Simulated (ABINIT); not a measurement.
# KI (Pm-3m): G0W0 in ABINIT against the exchange cutoff, part 2 of 2

How does the gap of KI (Pm-3m) converge in the exchange cutoff?

ABINIT 10.8.3; LDA and many-body steps on it, plane waves. Known limits of the many-body steps: not at the basis limit; no spin-orbit coupling; coarse k mesh.

So far. Step 2 (Screening, 2×2×2 mesh, 40 bands, screening to 106.1 eV): Local fields lower ε∞ by 17 %. On a Γ-centred mesh this coarse the value itself is usually too large, while a short band sum pulls it down.

### 5. 12.8 Ha

Level of this step: G0W0 on LDA, plane waves, norm-conserving pseudopotentials (ABINIT).

The self-energy is evaluated for the states that the input lists, and the levels follow from it, in one-shot runs by the linearised quasiparticle equation.

The input, run.abi:

```
acell 3*1.0 Angstrom
rprim 
  4.291196660000 0.000000000000 0.000000000000
  0.000000000000 4.291196660000 0.000000000000
  0.000000000000 0.000000000000 4.291196660000
ntypat 2
znucl 19 53
natom 2
typat 1 2
xred 
  0.000000000000 0.000000000000 0.000000000000
  0.500000000000 0.500000000000 0.500000000000
pp_dirpath "pseudos"
pseudos "K.upf, I.upf"
ecut 32
ngkpt 2 2 2
nshiftk 1
shiftk 0 0 0
kptopt 1
chksymbreak 0
istwfk *1
occopt 1
irdwfk 1
optdriver 4
nband 40
gwcalctyp 0
ecutsigx 12.8
symsigma 1
nkptgw 2
kptgw 
  0.5000000000 0.5000000000 0.0000000000
  0.0000000000 0.0000000000 0.0000000000
bdgw 
  6 10
  6 11
ecuteps 3.9
irdscr 1
ppmodel 1
indata_prefix "in"
outdata_prefix "out"
tmpdata_prefix "tmp"
```

The run is started by

```console
$ OMP_NUM_THREADS=1 mpirun -n 4 abinit run.abi > log
```

The log of the run:

```text
.Version 10.8.3 of ABINIT. v10.8.2 released Aug 2026.

 Symmetries : space group Pm -3 m (#221); Bravais cP (primitive cubic)
[... echo of the input left out ...]
== DATASET  1 ==================================================================
-   mpi_nproc: 4, omp_nthreads: 1 (-1 if OMP is not activated)

--- !DatasetInfo
iteration_state: {dtset: 1, }
dimensions: {natom: 2, nkpt: 4, mband: 40, nsppol: 1, nspinor: 1, nspden: 1, mpw: 4636, }
cutoff_energies: {ecut:  32.0, pawecutdg:  -1.0, }
[...]
Band     E0 <VxcDFT>   SigX SigC(E0)      Z dSigC/dE  Sig(E)    E-E0       E
[...]
10   5.876  -7.801  -3.158  -2.962   0.833  -0.201  -6.401   1.400   7.276
       11   5.876  -7.801  -3.158  -2.962   0.833  -0.201  -6.401   1.400   7.276

== END DATASET(S) ==============================================================
================================================================================

 -outvars: echo values of variables after computation  --------
           etotal      0.0000000000E+00
            nband          40
             nkpt           4
          spgroup         221
 [... the other variables as echoed above ...]

 Calculation completed.
```

It took 3.6 s on 4 MPI ranks of Arm Neoverse V1, shared host; peak memory 0.46 GiB; 14 s of CPU time.

This step gave:

```
G0W0 gap on the points computed              : 4.790 eV
starting gap on the mesh                     : 2.984 eV
k of the valence top                         : 0.5, 0.5, 0
k of the conduction bottom                   : 0, 0, 0
least direct G0W0 gap on the computed points : 5.208 eV
```

The gap on the mesh goes from 2.98 eV to 4.79 eV, a correction of +1.81 eV.

### 6. 22.4 Ha

Changes to run.abi since step 5:

```diff
@@ -26,3 +26,3 @@
 gwcalctyp 0
-ecutsigx 12.8
+ecutsigx 22.4
 symsigma 1
```

The log of the run:

```text
.Version 10.8.3 of ABINIT. v10.8.2 released Aug 2026.

 Symmetries : space group Pm -3 m (#221); Bravais cP (primitive cubic)
[... echo of the input left out ...]
== DATASET  1 ==================================================================
-   mpi_nproc: 4, omp_nthreads: 1 (-1 if OMP is not activated)

--- !DatasetInfo
iteration_state: {dtset: 1, }
dimensions: {natom: 2, nkpt: 4, mband: 40, nsppol: 1, nspinor: 1, nspden: 1, mpw: 4636, }
cutoff_energies: {ecut:  32.0, pawecutdg:  -1.0, }
[...]
Band     E0 <VxcDFT>   SigX SigC(E0)      Z dSigC/dE  Sig(E)    E-E0       E
[...]
10   5.876  -7.801  -3.166  -2.962   0.833  -0.201  -6.407   1.394   7.269
       11   5.876  -7.801  -3.166  -2.962   0.833  -0.201  -6.407   1.394   7.269

== END DATASET(S) ==============================================================
================================================================================

 -outvars: echo values of variables after computation  --------
           etotal      0.0000000000E+00
            nband          40
             nkpt           4
          spgroup         221
 [... the other variables as echoed above ...]

 Calculation completed.
```

Run time: 3.6 s. Hardware: 4 MPI ranks; peak memory 0.52 GiB; 14 s of CPU time.

This step gave:

```yaml
g0w0_gap_on_the_points_computed: 4.788 eV
starting_gap_on_the_mesh: 2.984 eV
k_of_the_valence_top: 0.5, 0.5, 0
k_of_the_conduction_bottom: 0, 0, 0
least_direct_g0w0_gap_on_the_computed_points: 5.206 eV
```

Against the run before, the gap moves by −0.002 eV.

### 7. 32 Ha

Changes to run.abi since step 6:

```diff
@@ -26,3 +26,3 @@
 gwcalctyp 0
-ecutsigx 22.4
+ecutsigx 32
 symsigma 1
```

The log of the run:

```text
.Version 10.8.3 of ABINIT. v10.8.2 released Aug 2026.

 Symmetries : space group Pm -3 m (#221); Bravais cP (primitive cubic)
[... echo of the input left out ...]
== DATASET  1 ==================================================================
-   mpi_nproc: 4, omp_nthreads: 1 (-1 if OMP is not activated)

--- !DatasetInfo
iteration_state: {dtset: 1, }
dimensions: {natom: 2, nkpt: 4, mband: 40, nsppol: 1, nspinor: 1, nspden: 1, mpw: 4636, }
cutoff_energies: {ecut:  32.0, pawecutdg:  -1.0, }
[...]
Band     E0 <VxcDFT>   SigX SigC(E0)      Z dSigC/dE  Sig(E)    E-E0       E
[...]
10   5.876  -7.801  -3.166  -2.962   0.833  -0.201  -6.408   1.393   7.269
       11   5.876  -7.801  -3.166  -2.962   0.833  -0.201  -6.408   1.393   7.269

== END DATASET(S) ==============================================================
================================================================================

 -outvars: echo values of variables after computation  --------
           etotal      0.0000000000E+00
            nband          40
             nkpt           4
          spgroup         221
 [... the other variables as echoed above ...]

 Calculation completed.
```

The job ended after 3.7 s (4 MPI ranks; peak memory 0.55 GiB; 14 s of CPU time).

Numbers from this step:

| Quantity | Value |
| --- | --- |
| G0W0 gap on the points computed | 4.788 eV |
| starting gap on the mesh | 2.984 eV |
| k of the valence top | 0.5, 0.5, 0 |
| k of the conduction bottom | 0, 0, 0 |
| least direct G0W0 gap on the computed points | 5.206 eV |

Against the run before, the gap moves by +0.000 eV.

### 8. The runs together

Times are wall times on 4 MPI ranks of Arm Neoverse V1, shared host, good to a factor of about two. A run's time includes the screening step that it read.

| run | mesh | bands | screening cutoff (eV) | DFT gap (eV) | gap on the mesh (eV) | direct (eV) | ε∞ used | time |
| --- | --- | --- | --- | --- | --- | --- | --- | --- |
| 3.2 Ha | 2×2×2 | 40 | 106.1 | 2.984 | 4.912 | 5.314 | 4.79 | 6.4 s |
| 6.4 Ha | 2×2×2 | 40 | 106.1 | 2.984 | 4.807 | 5.221 | 4.79 | 6.7 s |
| 12.8 Ha | 2×2×2 | 40 | 106.1 | 2.984 | 4.790 | 5.208 | 4.79 | 6.8 s |
| 22.4 Ha | 2×2×2 | 40 | 106.1 | 2.984 | 4.788 | 5.206 | 4.79 | 6.9 s |
| 32 Ha | 2×2×2 | 40 | 106.1 | 2.984 | 4.788 | 5.206 | 4.79 | 7 s |

### 9. Results

```
3.2 Ha       : 4.912 eV
6.4 Ha       : 4.807 eV
12.8 Ha      : 4.790 eV
22.4 Ha      : 4.788 eV
32 Ha        : 4.788 eV
known limits : not at the basis limit; no spin-orbit coupling; coarse k mesh
```

**Reading.** The setting moved: exchange cutoff. From 3.2 Ha to 32 Ha the gap moves by −0.12 eV. It holds to 0.03 eV from 6.4 Ha on. Bands and screening cutoff are coupled, so a series along one setting does not show full convergence. Below the screening cutoff the correlation part is cut too. Bands and cutoff are finite, so the gap is not at the basis limit. The miss can reach some tenths of an eV and take either sign; the mesh is an error of its own. In the G0W0 runs levels were corrected at 2 k points alone, so a gap called «on the mesh» is the least over those, and an edge elsewhere would be missed. The 2×2×2 mesh is coarse for this cell, which bears on the long-range parts of exchange and screening. The many-body steps are scalar-relativistic: spin-orbit coupling is not in them.

[Paths, hosts, dates, memory and timing lines, banners, echoed tables and standing remarks are left out of the program output.]

[Logs are printed without paths, hosts, clocks, repeated set-up lines and the standing remarks that a program may print on its own settings, such as how far it seeks lower states.]

[Runs of the session that timed out or met a known fault of the program may be left out.]

[Hosts, paths, dates, database ids (printed as entryN), source tags and the programs' standing remarks are cut or masked in the printed files.]

[G0W0 gaps are taken among the corrected bands and points alone; a level outside them can change the order at an edge.]

[Where the unnamed code stands beside ABINIT at settings called matched, ABINIT's density can come from a denser mesh and the files from another edition; pairs whose starting gaps differed by over 0.03 eV were left out, so agreement reads better than it is.]
